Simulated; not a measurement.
# The complex V_N-V_Ga in GaN (F-43m) at charge −2, part 2 of 2

Wanted: the geometry of V_N-V_Ga at charge −2 in GaN (F-43m), and the states that it brings. We take a cell of 54 host atoms with 1 N and 1 Ga taken out.

Plane-wave PAW DFT, r2SCAN; relaxation and single points of a defect supercell at fixed charge in a uniform background.

So far: The starting structure; Relaxation, r2SCAN.

### 3. Single point

Level of this step: plane-wave PAW DFT, r2SCAN; single point of a charged defect supercell on the structure relaxed with r2SCAN; PAW set soft_1.

This run also reports how far each state near the gap is spread.

qm2.point/input.yaml

```yaml
crystal:
  checkpoint: "../qm2.relax.run"
  host: checkpoint
total_charge: -2
basis:
  ecutwfc: 500
  xc_grid: 2
hamiltonian:
  xc: r2scan
  pseudopotentials: { kind: paw, paw: { folder: soft_1 } }
kpoints:
  mp_grid: { grid: [2, 2, 2], shift: [0.5, 0.5, 0.5] }
scf:
  occupations: { method: fermi_dirac, width: 0.01 }
  max_iter: 80
output:
  forces: true
  eigenvalues: true
  charged_corrections:
    epsilon: 6.0
    static_epsilon: 10.56
    defect_position: [0.375, 0.375, 0.541667]
  eigenstates: { localisation: true }
  populations: true
  band_densities: [{ bands: [v1, v1] }, { bands: [c1, c1] }]
  write_density: true
  write_potential: true
  volumetric_format: npy
  elf: true
checkpoint:
  read: "../qm2.relax.run"
  write: "../qm2.point.run"
  compress: false
  write_wavefunctions: false
  write_every: 100000
```

The run is started by

```sh
dft run input.yaml --threads 8 --pin off --max-ram 15073MiB --backend cpu --events-out ev --progress --plain --runs-dir out
```

Numbers of over 12 decimals in the logs are rounded to 6 here.

What it wrote:

```text
[...]
crystal.checkpoint: the structure is that of <dir>, a `relax` run, at its step 6: its result, under r2scan at a charge of -2 e; 52 atoms read, 0 with a starting moment; crystal.structure_sha256 for this input is
[...]
Crystal: 52 atoms, lattice volume = 614.353 Å³
Basis set: ecut = 500 eV, 15593 PW (Γ), exchange–correlation on 144×144×144 points (8 copies of the dense FFT grid, shifted against one another)
Bands: 287, of which v1, the nominal top of the filled ones, is band 235 counted from 1 (234 counted from 0)
Symmetry: 1 space group operations
[...]
k-points: 4 of 8 (time reversal used)
[...]
SCF iter   2: F=-108559.628244 eV  HF=-108559.628244 eV  |F-HF|=2.30e-9  |Δ(HF+E_count)|=   4.55e-9  Δρ=1.04e-6  dr2=8.91e-9  dr2_τ=1.20e-10  ethr=3.85e-12  ⟨swp⟩=6.0  Hψ=5760  notcnv=0
SCF 1 converged in 2 iterations: F = -108559.628244 eV  dr2 = 8.91e-9
[...]
SCF converged after 2 iterations
Free energy (F): -108559.628244 eV
[...]
Internal energy: -108559.628244 eV  (E = F + TS)
E sigma→0 (E₀):  -108559.628244 eV
Fermi energy:    10.798499 eV
[...]
--- Forces (eV/Å), atoms counted from 1 ---
  atom   1  Ga     0.00063867    -0.00119763     0.00015871
  atom   2  N     -0.00021819     0.00204783    -0.00031636
  [... 8 atoms left out ...]
  atom  11  Ga     0.00063745     0.00027836    -0.00116202
  atom  12  N     -0.00151397    -0.00174761     0.00125160
  [... 4 atoms left out ...]
  atom  17  Ga     0.00168585    -0.00065727     0.00017662
  [... 5 atoms left out ...]
  atom  23  Ga    -0.00007491    -0.00004834    -0.00179067
  atom  24  N     -0.00119541    -0.00329732     0.00215277
  [... 2 atoms left out ...]
  atom  27  Ga    -0.00147814    -0.00281644     0.00043684
  atom  28  N     -0.00008502    -0.00355124     0.00116059
  [... 2 atoms left out ...]
  atom  31  Ga    -0.00204303    -0.00196478     0.00161624
  [... 7 atoms left out ...]
  atom  39  Ga    -0.00048031     0.00222460    -0.00043685
  [... 3 atoms left out ...]
  atom  43  Ga     0.00360918    -0.00280919    -0.00016709
  [... 9 atoms left out ...]
  max |Σ_I F_I| component: 2.61e-3 eV/Å
--- Charged-cell corrections in eV (Makov–Payne, q = -2.000 e, ε = 6.000 of the electrons, 10.560 with the ions) ---
[...]
E_corr1          = +1.630788  (monopole, q²α_M/2εL)
  F Makov-Payne    = n/a  (the rows are of the electrons' constant alone; dft place-levels tells what screens the charge)
[...]
--- Band table (eV) ---
[...]
[... further k-points left out ...]
--- Löwdin populations: 52 sites ---
  site symbol       q [e]
     0     Ga     12.1906
     1      N      5.8244
  [... 8 atoms left out ...]
    10     Ga     12.2001
    11      N      5.8609
  [... 4 atoms left out ...]
    16     Ga     12.2003
  [... 5 atoms left out ...]
    22     Ga     12.2001
    23      N      5.8610
  [... 2 atoms left out ...]
    26     Ga     12.3883
    27      N      5.8607
  [... 2 atoms left out ...]
    30     Ga     12.3873
  [... 7 atoms left out ...]
    38     Ga     12.2003
  [... 3 atoms left out ...]
    42     Ga     12.3866
  [... 9 atoms left out ...]
  spilling = 0.001859 (of n_electrons = 470.000000)
--- Band densities, each state counted as filled ---
  window                                       electrons  max residual (eV)  cut levels
  bands: [v1, v1]                               2.000000             2.5e-9           0
  bands: [c1, c1]                               2.000000             1.9e-5           0
```

Run time: 24 s. Hardware: 8 threads of Arm Neoverse V2, shared host; peak memory 4.3 GiB; 3.1 min of CPU time.

States next to the filling edge at the first k-point, on the run's own zero (eigenstates.tsv). The participation number counts the atoms that a state is spread over, of 52; bands count from 0.

| spin | band | energy (eV) | occupation | participation | largest share on | share |
| --- | --- | --- | --- | --- | --- | --- |
| both | 229 | 8.363 | 2.00 | 24.7 | N24 | 0.08 |
| both | 230 | 8.574 | 2.00 | 24.3 | N12 | 0.10 |
| both | 231 | 8.672 | 2.00 | 23.3 | N28 | 0.10 |
| both | 232 | 8.880 | 2.00 | 27.9 | N28 | 0.07 |
| both | 233 | 9.636 | 2.00 | 3.9 | N28 | 0.48 |
| both | 234 | 9.819 | 2.00 | 4.2 | N24 | 0.34 |
| both | 235 | 11.736 | 0.00 | 30.3 | Ga27 | 0.11 |
| both | 236 | 12.382 | 0.00 | 22.4 | Ga27 | 0.14 |
| both | 237 | 12.476 | 0.00 | 9.6 | Ga31 | 0.20 |
| both | 238 | 13.494 | 0.00 | 45.0 | N50 | 0.04 |
| both | 239 | 13.570 | 0.00 | 45.9 | Ga49 | 0.04 |

Under r2SCAN at the first k-point of a 2×2×2 shifted mesh, the highest filled state is spread over 4 of 52 atoms, and the lowest empty one, 1.92 eV above it, is spread over 30 of 52 atoms.

Löwdin populations of the atoms near the centre, and their excess over far atoms of the same element, which can also hold differences between inequivalent host sites (the log counts sites from 0):

| atom | distance from the centre (Å) | electrons | excess |
| --- | --- | --- | --- |
| Ga27 | 2.36 | 12.388 | 0.196 |
| Ga31 | 2.37 | 12.387 | 0.195 |
| Ga43 | 2.37 | 12.387 | 0.195 |
| N12 | 2.54 | 5.861 | 0.034 |
| N24 | 2.55 | 5.861 | 0.034 |
| N28 | 2.55 | 5.861 | 0.034 |
| Ga11 | 3.28 | 12.200 | 0.008 |
| Ga23 | 3.28 | 12.200 | 0.008 |

Smooth density of the highest filled band in the ac plane at fractional y = 0.375, through the centre, with atoms of Ga and N within 0.45 Å of it.

Ten steps, logarithmic in the rise over the least value, from '_' (0.00 Å⁻³) to '@' (0.50 Å⁻³), each cell a mean:
```
..________________..________________________________..
______________________....______________________......
::__......____....____::::::..__________________..::--
==::--==--..__..----::::==--::..__....__....____..--==
++==**##**--....--++##++==++--::__..----::==--....::==
====##@@%%++--..::++##@@**====::....--====++++::....--
::::++%%%%**==....--++####==::::..__..------==--..__..
..__..==**++--..__..--==++==..__..............::....::
..____..----::..____..::--::..____....______________..
________........________......________________________
______________________________________________________
______________________________________________________
______________________________________________________
______________________________________________________
______________________________________________________
______________________________________________________
______________________________________________________
______________________________________________________
__________________________________..__________________
________________________..__________..________________
__________________........__________....__....________
__________________..::--::..____________::==--..______
____________________..::::..____________..----..______
________________________..__________________..______..
```
Columns run along a (9.5 Å), rows up along c (9.5 Å). Atoms in or near the plane, at fractional coordinates: Ga at (0.00, 0.99), N at (0.08, 0.09), Ga at (0.00, 0.33), N at (0.09, 0.42), Ga at (0.00, 0.67), N at (0.07, 0.76), Ga at (0.34, 0.99), N at (0.42, 0.09), Ga at (0.34, 0.33), N at (0.42, 0.76), Ga at (0.67, 0.00), N at (0.75, 0.09), Ga at (0.65, 0.33), N at (0.75, 0.42) and more.

Smooth density of the lowest empty band in the ac plane at fractional y = 0.375, through the centre, with atoms of Ga and N within 0.45 Å of it.

Ten even steps from '_' (-0.010 Å⁻³) to '@' (0.068 Å⁻³), each cell a mean:
```
......................................................
......................................................
......................................................
......................................................
..::::................::::............................
..::::..................::..............::............
..........................................::..........
......................................................
......................................................
......................................................
............::........................................
..........::::--::......::::::::................::....
::::--==::..--====--::..::--++==--..::==--::::::::::::
::--==##++..--**##**==::::==##%%**--..++##==::::::::::
::::::==++::::==**%%##==--++@@@@##==::::++==::..::::::
........::....--..::####==++%%@@==__--....::..........
..............::::..==**++==**%%**..::::..............
..................::--====--==++++==::::..............
........................::::::::::::..................
..................::::::..............----............
..::::::............--**==..........::++##--..........
....::::..............--==::..........--==::..........
......................::::::............::::..........
........................::::................::........
```
Columns run along a (9.5 Å), rows up along c (9.5 Å). Atoms in or near the plane, at fractional coordinates: Ga at (0.00, 0.99), N at (0.08, 0.09), Ga at (0.00, 0.33), N at (0.09, 0.42), Ga at (0.00, 0.67), N at (0.07, 0.76), Ga at (0.34, 0.99), N at (0.42, 0.09), Ga at (0.34, 0.33), N at (0.42, 0.76), Ga at (0.67, 0.00), N at (0.75, 0.09), Ga at (0.65, 0.33), N at (0.75, 0.42) and more.

Valence density in the ac plane at fractional y = 0.375, through the centre, with atoms of Ga and N within 0.45 Å of it. It is the smooth field of the valence electrons, not physical close to the nuclei.

Ten steps, logarithmic in the rise over the least value, from '_' (0 e/Å³) to '@' (14 e/Å³), each cell a mean:
```
@@**--::::::::++@@@@**--::::::::++@@@@**--::::::::++@@
**++--........::++##++--........::==**++--........::++
====--::..____..::--==--::..____..::------::..__....::
======--..______::--====--::..__..::--====--........::
==++**++--..____..--++**++==::....::==++**++--::....::
==++****==::______::==****++==--::::--++****++--::::--
====++++==::..____..::==++++====++++====++**++==--++++
%%++------::..______..::------==##@@##==--====----**@@
@@**--::....____________....::--++@@%%++--::::::::==%%
++++--....____________________..::==++==::........::==
------::..______________________..::------....____..::
--====--::..____________________..::--====--..____..::
--++**++--::......__________......::==++**++--::....::
--++****++--::::::............::::::--++****++--::::::
====++**++==--++**==::......::==++++====++**++==--++++
##==--====----**@@@@++::....::==%%@@##==--====--==**@@
@@**--::::::::==%%@@##--::....--**@@@@++::::::::::++%%
**++--........::==**++--::......--++**==::........::==
------::..____..::------::..__....::------....____..::
--====--::..__..::--====--::..__..::--====--..____..::
==++**++--::....::==++**++--::....::==++**++--::....::
--++****++--::::::--++****++--::::::--++****++--::::::
--==++**++==--====--==++**++==--==++====++**++==--====
##==--====--==**%%##==--------==##@@##==----------**%%
```
Columns run along a (9.5 Å), rows up along c (9.5 Å). Atoms in or near the plane, at fractional coordinates: Ga at (0.00, 0.99), N at (0.08, 0.09), Ga at (0.00, 0.33), N at (0.09, 0.42), Ga at (0.00, 0.67), N at (0.07, 0.76), Ga at (0.34, 0.99), N at (0.42, 0.09), Ga at (0.34, 0.33), N at (0.42, 0.76), Ga at (0.67, 0.00), N at (0.75, 0.09), Ga at (0.65, 0.33), N at (0.75, 0.42) and more.

From the caveats of place-levels on the r2SCAN run of this state at a 2×2×2 shifted mesh, each cut to its opening words:

- charge −2: it parts from the run at its places by a charge that spreads by about 1.5 Å along one vector (1.3 Å or more is wide), by its potential at epsilon 6, taken for [...]
- charge −2: the far atoms show a dipole or second moment of the defect's charge, for which the correction takes or leaves out 0.996 eV: further moments aren't read, and [...]
- charge −2: its displacements don't fall off away from the defect: farther atoms stand 0.019 Å off the host's places

### 4. Outcome

```json
{"charge": "−2", "total moment": "none, the run has no spin polarisation", "energy gained in the first finished relaxation of this state as set up": "2.57 eV, from the randomly displaced start", "largest displacement from the ideal sites": "0.10 Å", "atoms nearest to the centre": "Ga 2.36, Ga 2.37, Ga 2.37, N 2.54, N 2.55, N 2.55 Å", "highest filled state at the first k-point": "spread over 4 of 52 atoms", "lowest empty state at the first k-point": "1.92 eV above it, spread over 30 of 52 atoms"}
```

In words: At charge −2 the cell relaxes by 2.57 eV from its start (a figure that depends in part on that start) in its first finished relaxation; after the last one (r2SCAN) atoms stand up to 0.10 Å from the ideal sites; at the first k-point the highest filled state is spread over 4 of 52 atoms and the lowest empty one lies 1.92 eV above it. place-levels (r2SCAN) holds charge −2 at 0 μB (lowest) and 2 μB (1.87 eV over the lowest), and puts (−1/−2) at 1.60 eV above the valence top, with a gap of 2.17 eV. The energy fell by 2.573 eV from the randomly displaced start; against the sites as typed, Ga31 ends farthest off, by 0.10 Å, once the mean shift is taken out. Against a neutral run at the same places, place-levels reads the difference in charge as wide (1.54 Å where it is widest against the cell, wide from 1.35 Å); the carrier so read can be that of either run. Keep in mind: r2SCAN makes the gap too small and tends to spread out bound carriers.

[Logs are printed without paths, hosts, clocks, repeated set-up lines and the standing remarks that a program may print on its own settings, such as how far it seeks lower states.]

[Hosts, paths, dates, database ids (printed as entryN), source tags and the programs' standing remarks are cut or masked in the printed files.]

[A defect's name tells the site on which it was built; relaxed atoms can leave that site.]

[For some hosts the program warned that the k-mesh of the response run may be too coarse for force constants and the static dielectric constant; such warnings are not shown here.]
